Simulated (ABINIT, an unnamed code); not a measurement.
# SnS2 (Berndtite-2T): G0W0 on several meshes in ABINIT

Aim: the GW shift of SnS2 (Berndtite-2T) against the k mesh.

Program: ABINIT 10.8.3. Level of theory: PBE and many-body steps on it, plane waves. Results are calculated unless marked as measured.

The database entry behind the starting cell differs from later determinations by our own check (c about 0.5 % short), so it need not match the best structure at ambient conditions.

## (1) The structure

The structure is trigonal, space group P-3m1 (No. 164). Conventional cell: a = 3.639 Å, b = 3.639 Å, c = 5.868 Å, α = 90.00°, β = 90.00°, γ = 120.00°. Nearest to Sn lie 6 S at 2.56 Å. Nearest to S lie 3 Sn at 2.56 Å. Farther neighbours and most contacts between anions are not listed.

The cell and positions come from the Crystallography Open Database and are kept as given unless a step says otherwise.

## (2) Empty states on the mesh, 3×3×4 mesh, 457 bands

This step: ABINIT 10.8.3; DFT, PBE, plane waves, norm-conserving pseudopotentials.

The sums over transitions need many empty states on a uniform mesh; this step solves for them.

run.abi reads:

```
acell 3*1.0 Angstrom
rprim 
  3.639000000016 -0.000000000004 0.000000000000
  -1.819500000005 3.151466444388 0.000000000000
  0.000000000000 0.000000000000 5.868000000000
ntypat 2
znucl 50 16
natom 3
typat 1 2 2
xred 
  0.000000000000 0.000000000000 0.000000000000
  0.333333333333 0.666666666667 0.250000000000
  0.666666666667 0.333333333333 0.750000000000
pp_dirpath "pseudos"
pseudos "Sn.upf, S.upf"
ecut 38
ngkpt 3 3 4
nshiftk 1
shiftk 0 0 0
kptopt 1
chksymbreak 0
irdden 1
istwfk *1
nband 457
prtvol 0
optdriver 6
gwr_task "HDIAGO"
paral_kgb 0
occopt 1
indata_prefix "in"
outdata_prefix "out"
tmpdata_prefix "tmp"
```

On the command line:

```
$ OMP_NUM_THREADS=1 mpirun -n 8 abinit run.abi > log
```

The log of the run:

```text
.Version 10.8.3 of ABINIT. v10.8.2 released Aug 2026.

 Symmetries : space group P-3 m 1 (#164); Bravais hP (primitive hexag.)
[... echo of the input left out ...]
== DATASET  1 ==================================================================
-   mpi_nproc: 8, omp_nthreads: 1 (-1 if OMP is not activated)

--- !DatasetInfo
iteration_state: {dtset: 1, }
dimensions: {natom: 3, nkpt: 10, mband: 457, nsppol: 1, nspinor: 1, nspden: 1, mpw: 5155, }
cutoff_energies: {ecut:  38.0, pawecutdg:  -1.0, }
[...]
Indirect band gap semiconductor
 Fundamental gap:     1.733 (eV)
   VBM:     4.862 (eV) at k: [ 0.0000E+00,  0.0000E+00,  0.0000E+00]
   CBM:     6.594 (eV) at k: [-3.3333E-01,  0.0000E+00,  2.5000E-01]
 Direct gap:         1.967 (eV) at k: [ 0.0000E+00,  0.0000E+00,  0.0000E+00]

== END DATASET(S) ==============================================================
================================================================================

 -outvars: echo values of variables after computation  --------
           etotal      0.0000000000E+00
            nband         457
             nkpt          10
          spgroup         164
 [... the other variables as echoed above ...]

 Calculation completed.
```

Run time: 3.1 min. Hardware: 8 MPI ranks of Arm Neoverse V1, shared host; peak memory 12 GiB; 25 min of CPU time.

Numbers from this step:

```
gap                                                           : 1.733 eV
k of the valence top                                          : 0, 0, 0
k of the conduction bottom                                    : -0.3333, 0, 0.25
least direct gap                                              : 1.967 eV
k points computed                                             : 10
lowest point of the top converged band, above the valence top : 188.3102 eV
```

On this mesh the gap is 1.733 eV.

The density comes from a self-consistent run that is not shown.

## (3) Screening, 3×3×4 mesh, 193 bands, screening to 176.9 eV

The RPA dielectric matrix is built and inverted for each q.

This step: RPA screening on PBE, plane waves, norm-conserving pseudopotentials.

Edit run.abi of step 2 so:

```diff
@@ -21,10 +21,11 @@
 chksymbreak 0
-irdden 1
 istwfk *1
-nband 457
-prtvol 0
-optdriver 6
-gwr_task "HDIAGO"
-paral_kgb 0
 occopt 1
+irdwfk 1
+optdriver 3
+nband 193
+ecuteps 6.5
+inclvkb 2
+awtr 1
+symchi 1
 indata_prefix "in"
```

The log of the run:

```text
.Version 10.8.3 of ABINIT. v10.8.2 released Aug 2026.

 Symmetries : space group P-3 m 1 (#164); Bravais hP (primitive hexag.)
[... echo of the input left out ...]
== DATASET  1 ==================================================================
-   mpi_nproc: 8, omp_nthreads: 1 (-1 if OMP is not activated)

--- !DatasetInfo
iteration_state: {dtset: 1, }
dimensions: {natom: 3, nkpt: 10, mband: 193, nsppol: 1, nspinor: 1, nspden: 1, mpw: 5155, }
cutoff_energies: {ecut:  38.0, pawecutdg:  -1.0, }
electrons: {nelect:   3.40000000E+01, charge:   0.00000000E+00, occopt:   1.00000000E+00, tsmear:   1.00000000E-02, }

 SCREENING: Calculation of the susceptibility and dielectric matrices

 Based on a program developped by R.W. Godby, V. Olevano, G. Onida, and L. Reining.
 Incorporated in ABINIT by V. Olevano, G.-M. Rignanese, and M. Torrent.
.Using double precision arithmetic ; gwpc =  8

[... cell and pseudopotentials left out ...]
--------------------------------------------------------------------------------

 ==== K-mesh for the wavefunctions ====
 Number of points in the irreducible wedge :    10
[... list of points left out ...]
 Together with 12 symmetry operations and time-reversal symmetry
 yields    36 points in the full Brillouin Zone.

 ==== Q-mesh for the screening function ====
 Number of points in the irreducible wedge :    10
[... list of points left out ...]
 Together with 12 symmetry operations and time-reversal symmetry
 yields    36 points in the full Brillouin Zone.

 setmesh: FFT mesh size selected  =    24x   24x   45
          total number of points  =        25920

 vcoul_init : cutoff-mode = AUXILIARY_FUNCTION
 q-points for optical limit:   1
     1)      0.000010    0.000020    0.000030

- screening: taking advantage of time-reversal symmetry
- Maximum band index for partially occupied states nbvw = 17
- Remaining bands to be divided among processors   nbcw = 176
- Number of bands treated by each node ~22

 Number of electrons calculated from density =   34.0000; Expected =   34.0000
 average of density, n =  0.074868
 r_s =    1.4719
 omega_plasma =   26.3939 [eV]

 calculating chi0 at frequencies [eV] :
  1    0.000000E+00    0.000000E+00
  2    0.000000E+00    2.639395E+01

--------------------------------------------------------------------------------
  q-point number  1        q = ( 0.000000, 0.000000, 0.000000) [r.l.u.]
--------------------------------------------------------------------------------
[... chi0 elements left out ...]
 For q-point:  0.000010 0.000020 0.000030
  dielectric constant =  10.8508
  dielectric constant without local fields =  12.6274

  Average fulfillment of the sum rule on Im[epsilon] for q-point    1 :     74.98  [%]
[... wings left out ...]
  q-point number  2        q = ( 0.333333, 0.000000, 0.000000) [r.l.u.]
--------------------------------------------------------------------------------
[... chi0 elements left out ...]
  Average fulfillment of the sum rule on Im[epsilon] for q-point    2 :     78.67  [%]

 [... 8 further q-points ...]
```

The job ended after 74 s (8 MPI ranks; peak memory 2.2 GiB; 9.9 min of CPU time).

Numbers from this step:

| Item | Value |
| --- | --- |
| ε∞ with local fields, on this mesh, along the program's q direction | 10.85 |
| the same without local fields | 12.63 |
| plasma frequency | 26.39 eV |
| plane waves in the screening matrix | 373 |

Local fields lower ε∞ by 14 %. On a Γ-centred mesh this coarse the value itself is usually too large, while a short band sum pulls it down.

## (4) 3×3×4

The self-energy is evaluated for the states that the input lists, and the levels follow from it, in one-shot runs by the linearised quasiparticle equation.

This step: G0W0 on PBE, plane waves, norm-conserving pseudopotentials.

Edit run.abi of step 3 so:

```diff
@@ -24,8 +24,17 @@
 irdwfk 1
-optdriver 3
+optdriver 4
 nband 193
+gwcalctyp 0
+ecutsigx 38
+symsigma 1
+nkptgw 2
+kptgw 
+  0.0000000000 0.0000000000 0.0000000000
+  -0.3333333333 0.0000000000 0.2500000000
+bdgw 
+  15 19
+  16 19
 ecuteps 6.5
-inclvkb 2
-awtr 1
-symchi 1
+irdscr 1
+ppmodel 1
 indata_prefix "in"
```

The log of the run:

```text
.Version 10.8.3 of ABINIT. v10.8.2 released Aug 2026.

 Symmetries : space group P-3 m 1 (#164); Bravais hP (primitive hexag.)
[... echo of the input left out ...]
== DATASET  1 ==================================================================
-   mpi_nproc: 8, omp_nthreads: 1 (-1 if OMP is not activated)

--- !DatasetInfo
iteration_state: {dtset: 1, }
dimensions: {natom: 3, nkpt: 10, mband: 193, nsppol: 1, nspinor: 1, nspden: 1, mpw: 5155, }
cutoff_energies: {ecut:  38.0, pawecutdg:  -1.0, }
electrons: {nelect:   3.40000000E+01, charge:   0.00000000E+00, occopt:   1.00000000E+00, tsmear:   1.00000000E-02, }

 SIGMA: Calculation of the GW corrections

 Based on a program developped by R.W. Godby, V. Olevano, G. Onida, and L. Reining.
 Incorporated in ABINIT by V. Olevano, G.-M. Rignanese, and M. Torrent.
.Using double precision arithmetic ; gwpc =  8

[... cell and pseudopotentials left out ...]
--------------------------------------------------------------------------------

 ==== K-mesh for the wavefunctions ====
 Number of points in the irreducible wedge :    10
[... list of points left out ...]
 Together with 12 symmetry operations and time-reversal symmetry
 yields    36 points in the full Brillouin Zone.

 ==== Q-mesh for screening function ====
 Number of points in the irreducible wedge :    10
[... list of points left out ...]
 Together with 12 symmetry operations and time-reversal symmetry
 yields    36 points in the full Brillouin Zone.

 vcoul_init : cutoff-mode = AUXILIARY_FUNCTION
 q-points for optical limit:   1
     1)      0.000010    0.000020    0.000030
 setmesh: FFT mesh size selected  =    36x   36x   64
          total number of points  =        82944

 Number of electrons calculated from density =   34.0000; Expected =   34.0000
 average of density, n =  0.074868
 r_s =    1.4719
 omega_plasma =   26.3939 [eV]

 === KS Band Gaps ===
  >>>> For spin  1
   Minimum direct gap =   1.9668 [eV], located at k-point      :   0.0000  0.0000  0.0000
   Fundamental gap    =   1.7326 [eV], Top of valence bands at :   0.0000  0.0000  0.0000
                                       Bottom of conduction at :  -0.3333  0.0000  0.2500
 SIGMA fundamental parameters:
 PLASMON POLE MODEL  1
 number of plane-waves for SigmaX                 5155
 number of plane-waves for SigmaC and W            373
 number of plane-waves for wavefunctions          5155
 number of bands                                   193
 number of independent spin polarizations            1
 number of spinorial components                      1
 number of k-points in IBZ                          10
 number of q-points in IBZ                          10
 number of symmetry operations                      12
 number of k-points in BZ                           36
 number of q-points in BZ                           36
 number of frequencies for dSigma/dE                 9
 frequency step for dSigma/dE [eV]                0.25
 number of omega for Sigma on real axis              0
 max omega for Sigma on real axis  [eV]           0.00
 zcut for avoiding poles [eV]                     0.10

 EPSILON^-1 parameters (SCR file):
 dimension of the eps^-1 matrix on file            373
 dimension of the eps^-1 matrix used               373
 number of plane-waves for wavefunctions          5155
 number of bands                                   193
 number of q-points in IBZ                          10
 number of frequencies                               2
 number of real frequencies                          1
 number of imag frequencies                          1

 matrix elements of self-energy operator (all in [eV])

 Perturbative Calculation

--- !SelfEnergy_ee
iteration_state: {dtset: 1, }
kpoint     : [   0.000,    0.000,    0.000, ]
spin       : 1
KS_gap     :    1.967
QP_gap     :    2.990
Delta_QP_KS:    1.023
data: !SigmaeeData |
     Band     E0 <VxcDFT>   SigX SigC(E0)      Z dSigC/dE  Sig(E)    E-E0       E
       15   4.476 -13.684 -16.146   1.769   0.775  -0.290 -14.222  -0.538   3.938
       16   4.476 -13.684 -16.146   1.769   0.775  -0.290 -14.222  -0.538   3.938
       17   4.862 -13.525 -15.648   1.427   0.780  -0.282 -14.068  -0.543   4.319
       18   6.828 -13.105  -9.127  -3.382   0.804  -0.243 -12.625   0.480   7.308
       19   8.516 -10.945  -6.271  -4.123   0.814  -0.228 -10.497   0.448   8.964

--- !SelfEnergy_ee
iteration_state: {dtset: 1, }
kpoint     : [  -0.333,    0.000,    0.250, ]
spin       : 1
KS_gap     :    2.150
QP_gap     :    3.179
Delta_QP_KS:    1.029
data: !SigmaeeData |
     Band     E0 <VxcDFT>   SigX SigC(E0)      Z dSigC/dE  Sig(E)    E-E0       E
       16   4.028 -13.011 -15.554   1.775   0.779  -0.283 -13.609  -0.599   3.429
       17   4.444 -13.515 -15.948   1.719   0.776  -0.288 -14.069  -0.555   3.889
       18   6.594 -12.705  -8.907  -3.207   0.803  -0.245 -12.230   0.475   7.069
       19   9.768 -11.195  -6.414  -4.215   0.807  -0.239 -10.738   0.457  10.225

== END DATASET(S) ==============================================================
================================================================================

 -outvars: echo values of variables after computation  --------
           etotal      0.0000000000E+00
            nband         193
             nkpt          10
          spgroup         164
 [... the other variables as echoed above ...]

 Calculation completed.
```

Elapsed: 27 s, on 8 MPI ranks; peak memory 2.2 GiB; 3.7 min of CPU time.

This step gave:

```yaml
g0w0_gap_on_the_points_computed: 2.75 eV
starting_gap_on_the_mesh: 1.733 eV
k_of_the_valence_top: 0, 0, 0
k_of_the_conduction_bottom: -0.3333, 0, 0.25
z_at_the_valence_top: 0.78
z_at_the_conduction_bottom: 0.803
least_direct_g0w0_gap_on_the_computed_points: 2.989 eV
```

The gap on the mesh goes from 1.73 eV to 2.75 eV, a correction of +1.02 eV.

## (5) Empty states on the mesh, 3×3×2 mesh, 201 bands

This step: DFT, PBE, plane waves, norm-conserving pseudopotentials.

Edit run.abi of step 4 so:

```diff
@@ -16,3 +16,3 @@
 ecut 38
-ngkpt 3 3 4
+ngkpt 3 3 2
 nshiftk 1
@@ -21,20 +21,10 @@
 chksymbreak 0
+irdden 1
 istwfk *1
+nband 201
+prtvol 0
+optdriver 6
+gwr_task "HDIAGO"
+paral_kgb 0
 occopt 1
-irdwfk 1
-optdriver 4
-nband 193
-gwcalctyp 0
-ecutsigx 38
-symsigma 1
-nkptgw 2
-kptgw 
-  0.0000000000 0.0000000000 0.0000000000
-  -0.3333333333 0.0000000000 0.2500000000
-bdgw 
-  15 19
-  16 19
-ecuteps 6.5
-irdscr 1
-ppmodel 1
 indata_prefix "in"
```

The log of the run:

```text
[banner, memory and clock lines left out]
.Version 10.8.3 of ABINIT. v10.8.2 released Aug 2026.

 Symmetries : space group P-3 m 1 (#164); Bravais hP (primitive hexag.)
[... echo of the input left out ...]
== DATASET  1 ==================================================================
-   mpi_nproc: 8, omp_nthreads: 1 (-1 if OMP is not activated)

--- !DatasetInfo
iteration_state: {dtset: 1, }
dimensions: {natom: 3, nkpt: 6, mband: 201, nsppol: 1, nspinor: 1, nspden: 1, mpw: 5155, }
cutoff_energies: {ecut:  38.0, pawecutdg:  -1.0, }
[...]
Integrated=    3.4000E+01

 === KS gaps after direct diagonalization ===
 Indirect band gap semiconductor
 Fundamental gap:     1.903 (eV)
   VBM:     4.862 (eV) at k: [ 0.0000E+00,  0.0000E+00,  0.0000E+00]
   CBM:     6.765 (eV) at k: [ 3.3333E-01,  0.0000E+00,  5.0000E-01]
 Direct gap:         1.967 (eV) at k: [ 0.0000E+00,  0.0000E+00,  0.0000E+00]

== END DATASET(S) ==============================================================

 -outvars: echo values of variables after computation  --------
           etotal      0.0000000000E+00
            nband         201
             nkpt           6
          spgroup         164
 [... the other variables as echoed above ...]

 Calculation completed.
```

Wall time 1.9 min (8 MPI ranks); peak memory 10 GiB.

Numbers from this step:

```yaml
gap: 1.903 eV
k_of_the_valence_top: 0, 0, 0
k_of_the_conduction_bottom: 0.3333, 0, 0.5
least_direct_gap: 1.967 eV
k_points_computed: 6
lowest_point_of_the_top_converged_band_above_the_valence_top: 99.2202 eV
```

On this mesh the gap is 1.903 eV.

## (6) Screening, 3×3×2 mesh, 193 bands, screening to 176.9 eV

This step: RPA screening on PBE, plane waves, norm-conserving pseudopotentials.

Edit run.abi of step 5 so:

```diff
@@ -21,10 +21,11 @@
 chksymbreak 0
-irdden 1
 istwfk *1
-nband 201
-prtvol 0
-optdriver 6
-gwr_task "HDIAGO"
-paral_kgb 0
 occopt 1
+irdwfk 1
+optdriver 3
+nband 193
+ecuteps 6.5
+inclvkb 2
+awtr 1
+symchi 1
 indata_prefix "in"
```

The log of the run:

```text
.Version 10.8.3 of ABINIT. v10.8.2 released Aug 2026.

 Symmetries : space group P-3 m 1 (#164); Bravais hP (primitive hexag.)
[... echo of the input left out ...]
== DATASET  1 ==================================================================
-   mpi_nproc: 8, omp_nthreads: 1 (-1 if OMP is not activated)

--- !DatasetInfo
iteration_state: {dtset: 1, }
dimensions: {natom: 3, nkpt: 6, mband: 193, nsppol: 1, nspinor: 1, nspden: 1, mpw: 5155, }
cutoff_energies: {ecut:  38.0, pawecutdg:  -1.0, }
electrons: {nelect:   3.40000000E+01, charge:   0.00000000E+00, occopt:   1.00000000E+00, tsmear:   1.00000000E-02, }

 SCREENING: Calculation of the susceptibility and dielectric matrices

 Based on a program developped by R.W. Godby, V. Olevano, G. Onida, and L. Reining.
 Incorporated in ABINIT by V. Olevano, G.-M. Rignanese, and M. Torrent.
.Using double precision arithmetic ; gwpc =  8

[... cell and pseudopotentials left out ...]
--------------------------------------------------------------------------------

 ==== K-mesh for the wavefunctions ====
 Number of points in the irreducible wedge :     6
[... list of points left out ...]
 Together with 12 symmetry operations and time-reversal symmetry
 yields    18 points in the full Brillouin Zone.

 ==== Q-mesh for the screening function ====
 Number of points in the irreducible wedge :     6
[... list of points left out ...]
 Together with 12 symmetry operations and time-reversal symmetry
 yields    18 points in the full Brillouin Zone.

 setmesh: FFT mesh size selected  =    24x   24x   45
          total number of points  =        25920

 vcoul_init : cutoff-mode = AUXILIARY_FUNCTION
 q-points for optical limit:   1
     1)      0.000010    0.000020    0.000030

- screening: taking advantage of time-reversal symmetry
- Maximum band index for partially occupied states nbvw = 17
- Remaining bands to be divided among processors   nbcw = 176
- Number of bands treated by each node ~22

 Number of electrons calculated from density =   34.0000; Expected =   34.0000
 average of density, n =  0.074868
 r_s =    1.4719
 omega_plasma =   26.3939 [eV]

 calculating chi0 at frequencies [eV] :
  1    0.000000E+00    0.000000E+00
  2    0.000000E+00    2.639395E+01

--------------------------------------------------------------------------------
  q-point number  1        q = ( 0.000000, 0.000000, 0.000000) [r.l.u.]
--------------------------------------------------------------------------------
[... chi0 elements left out ...]
 For q-point:  0.000010 0.000020 0.000030
  dielectric constant =  11.0357
  dielectric constant without local fields =  12.8446

  Average fulfillment of the sum rule on Im[epsilon] for q-point    1 :     75.00  [%]
[... wings left out ...]
  q-point number  2        q = ( 0.333333, 0.000000, 0.000000) [r.l.u.]
--------------------------------------------------------------------------------
[... chi0 elements left out ...]
  Average fulfillment of the sum rule on Im[epsilon] for q-point    2 :     78.68  [%]

 [... 4 further q-points ...]
```

Run time: 27 s. Hardware: 8 MPI ranks; peak memory 1.6 GiB.

This step gave:

```yaml
eps_infinity_with_local_fields_on_this_mesh_along_the_program_s_q_direction: 11.04
the_same_without_local_fields: 12.84
plasma_frequency: 26.39 eV
plane_waves_in_the_screening_matrix: 373
```

[end of part 1 of 2]

[Paths, hosts, dates, memory and timing lines, banners, echoed tables and standing remarks are left out of the program output.]

[Logs are printed without paths, hosts, clocks, repeated set-up lines and the standing remarks that a program may print on its own settings, such as how far it seeks lower states.]

[Runs of the session that timed out or met a known fault of the program may be left out.]

[Hosts, paths, dates, database ids (printed as entryN), source tags and the programs' standing remarks are cut or masked in the printed files.]

[G0W0 gaps are taken among the corrected bands and points alone; a level outside them can change the order at an edge.]

[Where the unnamed code stands beside ABINIT at settings called matched, ABINIT's density can come from a denser mesh and the files from another edition; pairs whose starting gaps differed by over 0.03 eV were left out, so agreement reads better than it is.]
